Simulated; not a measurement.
# ZrO2 (Cubic zirconia, Fm-3m): modes against biaxial strain in the (001) plane

Wanted: the shifts of the zone-centre modes of ZrO2 (Cubic zirconia, Fm-3m) with strain.

Calculated with an electronic-structure code; DFT LDA, scalar-relativistic, plane waves, PAW; PAW set soft_1.

The database entry behind the starting cell differs from later determinations by our own check (about 0.5 % short), so it need not match the best structure at ambient conditions.

### 1. Starting point

Symmetry: Fm-3m, No. 225, cubic system. Conventional cell: a = 5.070 Å, b = 5.070 Å, c = 5.070 Å, α = 90.00°, β = 90.00°, γ = 90.00°. O has 4 Zr at 2.20 Å nearest. Nearest to Zr lie 8 O at 2.20 Å. Farther neighbours and most contacts between anions are not listed.

### 2. Relaxation

The cell and atoms are relaxed, since residual forces and stress would shift the frequencies.

input.yaml

```yaml
crystal:
  lattice:
    - [0.0, 2.535, 2.535]
    - [2.535, 0.0, 2.535]
    - [2.535, 2.535, 0.0]
  atoms:
    - { symbol: O, position: [0.25, 0.25, 0.25] }
    - { symbol: O, position: [0.75, 0.75, 0.75] }
    - { symbol: Zr, position: [0.0, 0.0, 0.0] }
kpoints:
  mp_grid: { grid: [8, 8, 8] }
hamiltonian:
  xc: lda
  pseudopotentials: { kind: paw, paw: { folder: soft_1 }, xc_functional: pbe }
scf:
  occupations: { method: gaussian, width: 0.02 }
output:
  forces: true
  stress: true
  eigenvalues: true
relax:
  adjacent_minimum: "off"
  f_tol: 0.005
  max_steps: 80
  cell: { stress_tol: 0.05 }
```

On the command line:

```
$ dft run input.yaml --threads 4 --pin off --max-ram 10240MiB --backend cpu --events-out ev --progress --plain --runs-dir out
```

Numbers of over 12 decimals in the logs are rounded to 6 here.

The log of the run:

```text
Engine: dft, x86_64-unknown-linux-gnu
Pseudopotentials: kind: paw
Pseudopotential: O, paw, valence charge 6, recommended cutoff 420 eV (normal), soft_1/O.paw
Pseudopotential: Zr, paw, valence charge 12, recommended cutoff 420 eV (normal), soft_1/Zr.paw
Functional definition: SPW92
  exchange = slater_x
  correlation = pw_c
Crystal: 3 atoms, lattice volume = 32.581 Å³
Basis set: ecut = 420 eV, 609 PW (Γ)
Bands: 16, of which v1, the nominal top of the filled ones, is band 12 counted from 1 (11 counted from 0)
Symmetry: 48 space group operations
Space group: Fm-3m (ITA 225), of the structure as read, at distance tolerance 3.2e-5 Å
k-points: 29 of 512
Non-local potential: O, projectors of the file, l = 0: 2, l = 1: 2, l = 2: 1
Non-local potential: Zr, projectors of the file, l = 0: 3, l = 1: 2, l = 2: 2, l = 3: 1
PAW form: soft (Blöchl's): semilocal exchange-correlation on the pseudo side does not see the compensation charge
PAW frozen core: O, regenerated for the run's functional, and the local potential with it (the file was generated under x = pbe(κ = 0.804, μ = 0.219515), c = pbe(β = 0.066725))
PAW frozen core: Zr, regenerated for the run's functional, and the local potential with it (the file was generated under x = pbe(κ = 0.804, μ = 0.219515), c = pbe(β = 0.066725))
PAW one-centre angular grid: O, 110 points (default); XC on 64 Gauss nodes
PAW one-centre angular grid: Zr, 590 points (default); XC on 64 Gauss nodes
Initial density: superposition of atomic densities (chi_scale 0.1, normalization cell, long waves kept (reshape's long-wave potential 0.00 eV rms))
Initial wavefunctions: pseudopotential atomic-orbital guess
Functional: x = slater, c = lda
SCF iter   1: F=—  HF=-5193.707898 eV  |F-HF|=—  |Δ(HF+E_count)|=         —  Δρ=5.36e-2  dr2=8.55e-1  ethr=3.10e-3  ⟨swp⟩=6.0  Hψ=2263  notcnv=0
preconditioner: auto → none  [insulator: Δε(μ)=3.636 eV  Ē_g=17.399 eV  σ=0.020 eV  W_gap=1.00  n_scr=14 (ndim 8)  ℏωp=30.5 eV  f_vac=0.000  D(μ)=0.00/eV (n_scr^D=0)  ε∞_Penn≈4.1]
SCF iter   2: F=—  HF=-5193.558566 eV  |F-HF|=—  |Δ(HF+E_count)|=   1.49e-1  Δρ=2.35e-2  dr2=1.11e-1  ethr=3.10e-3  ⟨swp⟩=2.2  Hψ=846  notcnv=0
SCF iter   3: F=—  HF=-5193.561492 eV  |F-HF|=—  |Δ(HF+E_count)|=   2.93e-3  Δρ=4.75e-3  dr2=7.11e-3  ethr=4.64e-4  ⟨swp⟩=2.0  Hψ=580  notcnv=0
SCF iter   4: F=—  HF=-5193.561435 eV  |F-HF|=—  |Δ(HF+E_count)|=   5.72e-5  Δρ=5.26e-4  dr2=3.10e-5  ethr=2.96e-5  ⟨swp⟩=2.0  Hψ=738  notcnv=0
SCF iter   5: F=—  HF=-5193.561464 eV  |F-HF|=—  |Δ(HF+E_count)|=   2.93e-5  Δρ=1.22e-4  dr2=1.28e-6  ethr=1.29e-7  ⟨swp⟩=2.4  Hψ=737  notcnv=0
SCF iter   6: F=-5193.561464 eV  HF=-5193.561464 eV  |F-HF|=1.84e-8  |Δ(HF+E_count)|=   3.75e-7  Δρ=1.01e-5  dr2=2.42e-8  ethr=4.17e-10  ⟨swp⟩=6.0  Hψ=2264  notcnv=0
SCF 1 converged in 6 iterations: F = -5193.561464 eV  dr2 = 2.42e-8
  greatest PAW one-centre occupation: 0.994 electrons in one spin orbital (limit 2), on the Zr atom at site 2 (counted from 0), in its partial waves of l = 0
relax step   1: F+E_penalty+E_count = -5193.56146431 eV  Δ(F+E_penalty+E_count) = +0.000e0 eV  max|allowed force component| = 4.337e-18 eV/Å  Δτ_max = 0.0000 Å  P = -6.628 GPa  Ω = 32.581 Å³  (6 SCF iters, dr2 threshold 1.00e-7 eV, accepted)
Crystal: 3 atoms, lattice volume = 31.612 Å³
Initial density: handed on by an earlier stage of this run
Initial wavefunctions: those handed on with the density
iter 1 solved again at ethr=2.95e-5 eV; its pass at ethr=3.10e-3 eV (dr2=7.08e-3 eV) is discarded
SCF iter   1: F=—  HF=-5193.584153 eV  |F-HF|=—  |Δ(HF+E_count)|=         —  Δρ=5.54e-3  dr2=7.55e-3  ethr=2.95e-5  ⟨swp⟩=1.0  Hψ=2967  notcnv=0
preconditioner: auto → none  [insulator: Δε(μ)=3.409 eV  Ē_g=17.456 eV  σ=0.020 eV  W_gap=1.00  n_scr=14 (ndim 8)  ℏωp=31.0 eV  f_vac=0.015  D(μ)=0.00/eV (n_scr^D=0)  ε∞_Penn≈4.1]
SCF iter   2: F=—  HF=-5193.582636 eV  |F-HF|=—  |Δ(HF+E_count)|=   1.52e-3  Δρ=3.17e-3  dr2=2.77e-3  ethr=2.95e-5  ⟨swp⟩=2.0  Hψ=811  notcnv=0
SCF iter   3: F=—  HF=-5193.581955 eV  |F-HF|=—  |Δ(HF+E_count)|=   6.81e-4  Δρ=7.44e-4  dr2=1.65e-4  ethr=1.15e-5  ⟨swp⟩=2.0  Hψ=765  notcnv=0
SCF iter   4: F=—  HF=-5193.581925 eV  |F-HF|=—  |Δ(HF+E_count)|=   2.97e-5  Δρ=1.91e-4  dr2=8.62e-6  ethr=6.87e-7  ⟨swp⟩=2.3  Hψ=719  notcnv=0
SCF iter   5: F=-5193.581925 eV  HF=-5193.581925 eV  |F-HF|=1.79e-8  |Δ(HF+E_count)|=   4.12e-7  Δρ=1.92e-5  dr2=5.70e-8  ethr=1.25e-9  ⟨swp⟩=3.5  Hψ=1989  notcnv=0
the search or the solves at the SCF's close seem to have found levels that the self-consistency loop had missed (the run counts 1). By its estimate they hold under 1e-12 electrons; where the run keeps them, the occupations were computed again with them
SCF 2 converged in 5 iterations: F = -5193.581925 eV  dr2 = 5.70e-8
relax step   2: F+E_penalty+E_count = -5193.58192533 eV  Δ(F+E_penalty+E_count) = -2.046e-2 eV  max|allowed force component| = 3.373e-18 eV/Å  Δτ_max = 0.0000 Å  P = +1.365 GPa  Ω = 31.612 Å³  energy of the carried Pulay correction = +3.936e-3 eV  (5 SCF iters, dr2 threshold 3.00e-7 eV, accepted)
Crystal: 3 atoms, lattice volume = 31.773 Å³
iter 1 solved again at ethr=1.16e-6 eV; its pass at ethr=3.10e-3 eV (dr2=2.77e-4 eV) is discarded
SCF iter   1: F=—  HF=-5193.581987 eV  |F-HF|=—  |Δ(HF+E_count)|=         —  Δρ=9.61e-4  dr2=2.26e-4  ethr=1.16e-6  ⟨swp⟩=2.0  Hψ=2617  notcnv=0
preconditioner: auto → none  [insulator: Δε(μ)=3.340 eV  Ē_g=17.397 eV  σ=0.020 eV  W_gap=1.00  n_scr=14 (ndim 8)  ℏωp=30.9 eV  f_vac=0.018  D(μ)=0.00/eV (n_scr^D=0)  ε∞_Penn≈4.2]
SCF iter   2: F=—  HF=-5193.581942 eV  |F-HF|=—  |Δ(HF+E_count)|=   4.57e-5  Δρ=5.51e-4  dr2=8.43e-5  ethr=9.43e-7  ⟨swp⟩=2.0  Hψ=695  notcnv=0
SCF iter   3: F=—  HF=-5193.581921 eV  |F-HF|=—  |Δ(HF+E_count)|=   2.09e-5  Δρ=1.25e-4  dr2=4.76e-6  ethr=3.51e-7  ⟨swp⟩=2.0  Hψ=649  notcnv=0
SCF iter   4: F=-5193.581920 eV  HF=-5193.581920 eV  |F-HF|=2.77e-8  |Δ(HF+E_count)|=   1.02e-6  Δρ=3.03e-5  dr2=2.17e-7  ethr=1.25e-9  ⟨swp⟩=3.2  Hψ=1931  notcnv=0
the search or the solves at the SCF's close seem to have found levels that the self-consistency loop had missed (the run counts 1). By its estimate they hold under 1e-12 electrons; where the run keeps them, the occupations were computed again with them
SCF 3 converged in 4 iterations: F = -5193.581920 eV  dr2 = 2.17e-7
relax step   3: F+E_penalty+E_count = -5193.58191956 eV  Δ(F+E_penalty+E_count) = +5.768e-6 eV  max|allowed force component| = 6.843e-18 eV/Å  Δτ_max = 0.0000 Å  P = -0.051 GPa  Ω = 31.773 Å³  energy of the carried Pulay correction = +3.272e-3 eV  (4 SCF iters, dr2 threshold 3.00e-7 eV, accepted)
[...]
relax step   4: F+E_penalty+E_count = -5193.58194446 eV  Δ(F+E_penalty+E_count) = -2.490e-5 eV  max|allowed force component| = 7.999e-18 eV/Å  Δτ_max = 0.0000 Å  P = -0.001 GPa  Ω = 31.768 Å³  energy of the carried Pulay correction = +3.296e-3 eV  (4 SCF iters, dr2 threshold 6.47e-9 eV, accepted)
[...]
relax step   5: F+E_penalty+E_count = -5193.57927600 eV  Δ(F+E_penalty+E_count) = +2.668e-3 eV  max|allowed force component| = 1.542e-18 eV/Å  Δτ_max = 0.0000 Å  P = -0.161 GPa  Ω = 31.768 Å³  stress off target by 1.61e-1 GPa  SCF on the basis re-selected at this cell (its energy is not comparable with the rows above)  (6 SCF iters)
[...]
relax step   6: F+E_penalty+E_count = -5193.57935974 eV  Δ(F+E_penalty+E_count) = -8.374e-5 eV  max|allowed force component| = 5.975e-18 eV/Å  Δτ_max = 0.0000 Å  P = -0.002 GPa  Ω = 31.749 Å³  energy of the carried Pulay correction = +7.434e-5 eV  (4 SCF iters, dr2 threshold 6.49e-8 eV, accepted)
iter 1 solved again at ethr=3.01e-8 eV; its pass at ethr=3.10e-3 eV (dr2=7.22e-6 eV) is discarded
SCF iter   1: F=—  HF=-5193.579281 eV  |F-HF|=—  |Δ(HF+E_count)|=         —  Δρ=6.32e-6  dr2=3.85e-9  ethr=3.01e-8  ⟨swp⟩=3.3  Hψ=3886  notcnv=0
preconditioner: auto → none  [insulator: Δε(μ)=3.351 eV  Ē_g=17.406 eV  σ=0.020 eV  W_gap=1.00  n_scr=14 (ndim 8)  ℏωp=30.9 eV  f_vac=0.016  D(μ)=0.00/eV (n_scr^D=0)  ε∞_Penn≈4.2]
SCF iter   2: F=—  HF=-5193.579282 eV  |F-HF|=—  |Δ(HF+E_count)|=   1.54e-6  Δρ=2.83e-6  dr2=1.02e-9  ethr=1.60e-11  ⟨swp⟩=2.2  Hψ=816  notcnv=0
SCF iter   3: F=—  HF=-5193.579282 eV  |F-HF|=—  |Δ(HF+E_count)|=  9.09e-11  Δρ=1.78e-6  dr2=7.54e-10  ethr=4.25e-12  ⟨swp⟩=2.0  Hψ=687  notcnv=0
SCF iter   4: F=-5193.579282 eV  HF=-5193.579282 eV  |F-HF|=9.09e-13  |Δ(HF+E_count)|=  1.94e-10  Δρ=1.52e-7  dr2=4.80e-12  ethr=1.00e-12  ⟨swp⟩=4.6  Hψ=2287  notcnv=0
SCF 7 converged in 4 iterations: F = -5193.579282 eV  dr2 = 4.80e-12
relax step   7: F+E_penalty+E_count = -5193.57928237 eV  Δ(F+E_penalty+E_count) = +7.738e-5 eV  max|allowed force component| = 8.866e-18 eV/Å  Δτ_max = 0.0000 Å  P = -0.004 GPa  Ω = 31.749 Å³  stress off target by 3.86e-3 GPa  SCF on the basis re-selected at this cell (its energy is not comparable with the rows above)  (4 SCF iters)
basis re-selected at this cell: Δ(F+E_penalty+E_count) = +7.738e-5 eV, ΔP = -0.002 GPa vs the last step (what re-selecting the basis moved, of the pressure what is left beyond the Pulay correction that the steps carried, after the strain that the cell walked since its last selection, with what the two solves' SCF thresholds leave and, on support functions, any second-order correction that the steps lacked; it is no m [...]
SCF converged after 4 iterations
Free energy (F): -5193.579282 eV
Harris-Foulkes:  -5193.579282 eV  (|F-HF|=9.09e-13)
Internal energy: -5193.579282 eV  (E = F + TS)
E sigma→0 (E₀):  -5193.579282 eV
Fermi energy:    14.034376 eV
--- Per-component energies (eV) ---
  E_band       = -54.017337
  E_kinetic    = 656.380944
  E_local      = -1086.288637  (includes V_loc(G=0)·N_el)
  E_nonlocal   = 184.507491
  E_hartree    = 372.098857
  E_xc         = -297.195299
  E_vxc        = -367.193009  (∫ρ·V_xc dr)
  E_paw        = -3161.914063  (= ΣΔE_a)
  E_vpaw       = -185.623453  (= ΣTr[D̂ρ^β])
  E_aug_tail   = 0.001576  (compensation charges beyond the density's cutoff)
  E_ewald      = -1861.734395
  E_core_change = 0.564243  (= ΣΔE_core)
  E_smearing   = -0.000000  (= −TS)
  E_closure    = 0.000000  (closes the sum)
  Σ components = -5193.579282   (vs F -5193.579282, Δ=0.00e0)
--- Forces (eV/Å), atoms counted from 1 ---
  atom   1  O     -0.00000000     0.00000000    -0.00000000
  atom   2  O      0.00000000    -0.00000000     0.00000000
  atom   3  Zr    -0.00000000     0.00000000     0.00000000
  max |Σ_I F_I| component: 8.10e-18 eV/Å
--- Stress (GPa, compression-positive) ---
       -0.003860      -0.000000      -0.000000
       -0.000000      -0.003860      -0.000000
       -0.000000       0.000000      -0.003860
  P = ⅓ Tr σ = -0.0039 GPa (-0.039 kbar)
--- Band table (eV; the first three rows and the last of 29) ---
  k-point 0: bands = [... 8 lower, 6.8559, 11.8030, 11.8030, 11.8030, 15.7098, 15.7098, 19.0098, 22.2153]
  k-point 1: bands = [... 8 lower, 7.3149, 11.4274, 11.5001, 11.5001, 16.0287, 16.0287, 19.4762, 21.6399]
  k-point 2: bands = [... 8 lower, 8.3771, 10.6801, 10.9870, 10.9870, 16.4817, 16.4817, 19.3484, 21.4990]
  k-point 28: bands = [... 8 lower, 9.8958, 9.8958, 10.9221, 12.1445, 16.8666, 17.0417, 19.0002, 19.0002]
--- Relaxed structure (5 steps of the walk, 5 accepted, 2 SCFs on fresh bases) ---
  F+E_penalty+E_count = -5193.57928237 eV   max|allowed force component| = 8.866e-18 eV/Å   (the final SCF, on the basis selected at the relaxed cell)
  cell:  # Å, volume = 31.7490 Å³
    - [0, 2.513237, 2.513237]
    - [2.513237, 0, 2.513237]
    - [2.513237, 2.513237, 0]
  atoms:
    - { symbol: O, position: [0.250000, 0.250000, 0.250000] }
    - { symbol: O, position: [0.750000, 0.750000, 0.750000] }
    - { symbol: Zr, position: [0, 0, 0] }
```

It took 13 s on 4 threads of Intel Xeon at 2.50GHz (Skylake/Cascade Lake), shared host; peak memory 0.32 GiB; 17 s of CPU time.

Relaxation path:

```
step  energy less that of the first step (eV)  largest force component (eV/Å)  pressure (GPa)  volume (Å³)
   1                                   0.0000                          0.0000           -6.63        32.58
   2                                  -0.0205                          0.0000            1.36        31.61
   3                                  -0.0205                          0.0000           -0.05        31.77
   4                                  -0.0205                          0.0000            0.00        31.77
  5*                                  -0.0178                          0.0000           -0.16        31.77
   6                                  -0.0179                          0.0000            0.00        31.75
  7*                                  -0.0178                          0.0000            0.00        31.75
```

Relaxation steps marked * repeat the geometry before them on a plane-wave basis chosen anew for their cell, so energy and pressure can jump there.

Forces are held to the 48 operations that the run works with; a distortion that breaks them can't arise in this run.

```
conventional cell, symmetrised  before  after  change
                         a (Å)   5.070  5.026  -0.9 %
                         b (Å)   5.070  5.026  -0.9 %
                         c (Å)   5.070  5.026  -0.9 %
              volume (Å³/atom)   10.86  10.58  -2.6 %
```

Final coordinates:

```
O Zr
1.0
     0.00000    2.51324    2.51324
     2.51324    0.00000    2.51324
     2.51324    2.51324    0.00000
O Zr
2 1
Direct
  0.25000 0.25000 0.25000
  0.75000 0.75000 0.75000
  0.00000 0.00000 0.00000
```

Numbers from this step:

* pressure: -0.003860 GPa
* gap on the k-mesh: 3.351 eV
* volume per atom: 10.58 Å³

In this step the volume went from 10.86 to 10.58 Å³/atom.

### 3. Tight relaxation

Phonons need small forces and stress, so the relaxation is finished with tight tolerances on 8×8×8 k points.

input.yaml, the sections that differ from step 2:

```yaml
crystal:
  lattice:
    - [0.0, 2.5132368733, 2.5132368733]
    - [2.5132368733, 0.0, 2.5132368733]
    - [2.5132368733, 2.5132368733, 0.0]
  atoms:
    - { symbol: O, position: [0.25, 0.25, 0.25] }
    - { symbol: O, position: [0.75, 0.75, 0.75] }
    - { symbol: Zr, position: [0.0, 0.0, 0.0] }
scf:
  occupations: { method: fixed }
relax:
  adjacent_minimum: "off"
  f_tol: 0.001
  max_steps: 60
  cell: { stress_tol: 0.01 }
# kpoints, hamiltonian, output: as in step 2
```

The log of the run:

```text
[...]
Crystal: 3 atoms, lattice volume = 31.749 Å³
Basis set: ecut = 420 eV, 609 PW (Γ)
Bands: 16, of which v1, the nominal top of the filled ones, is band 12 counted from 1 (11 counted from 0)
Symmetry: 48 space group operations
[...]
k-points: 29 of 512
[...]
--- Relaxed structure (1 steps of the walk, 1 accepted, 1 SCFs on fresh bases) ---
[...]
cell:  # Å, volume = 31.7490 Å³
    - [0.0, 2.5132368733, 2.5132368733]
    - [2.5132368733, 0.0, 2.5132368733]
    - [2.5132368733, 2.5132368733, 0.0]
  atoms:
    - { symbol: O, position: [0.25, 0.25, 0.25] }
    - { symbol: O, position: [0.75, 0.75, 0.75] }
    - { symbol: Zr, position: [0.0, 0.0, 0.0] }
[key lines of the parts left out:]
SCF converged after 5 iterations
Free energy (F): -5193.579282 eV
Fermi energy:    12.358905 eV
P = ⅓ Tr σ = -0.0039 GPa (-0.039 kbar)
```

It took 4.2 s on 4 threads; peak memory 0.31 GiB.

Little changed from the start: no atom moved by 0.005 Å and no cell edge by 0.1 %.

This step gave:

```
pressure : -0.003865 GPa
```

The forces vanish by symmetry and the pressure is -0.004 GPa, within the tolerances set. The cell now holds 10.58 Å³/atom.

(Continued in part 2 of 3.)

[Logs are printed without paths, hosts, clocks, repeated set-up lines and the standing remarks that a program may print on its own settings, such as how far it seeks lower states.]

[Hosts, paths, dates, database ids (printed as entryN), source tags and the programs' standing remarks are cut or masked in the printed files.]
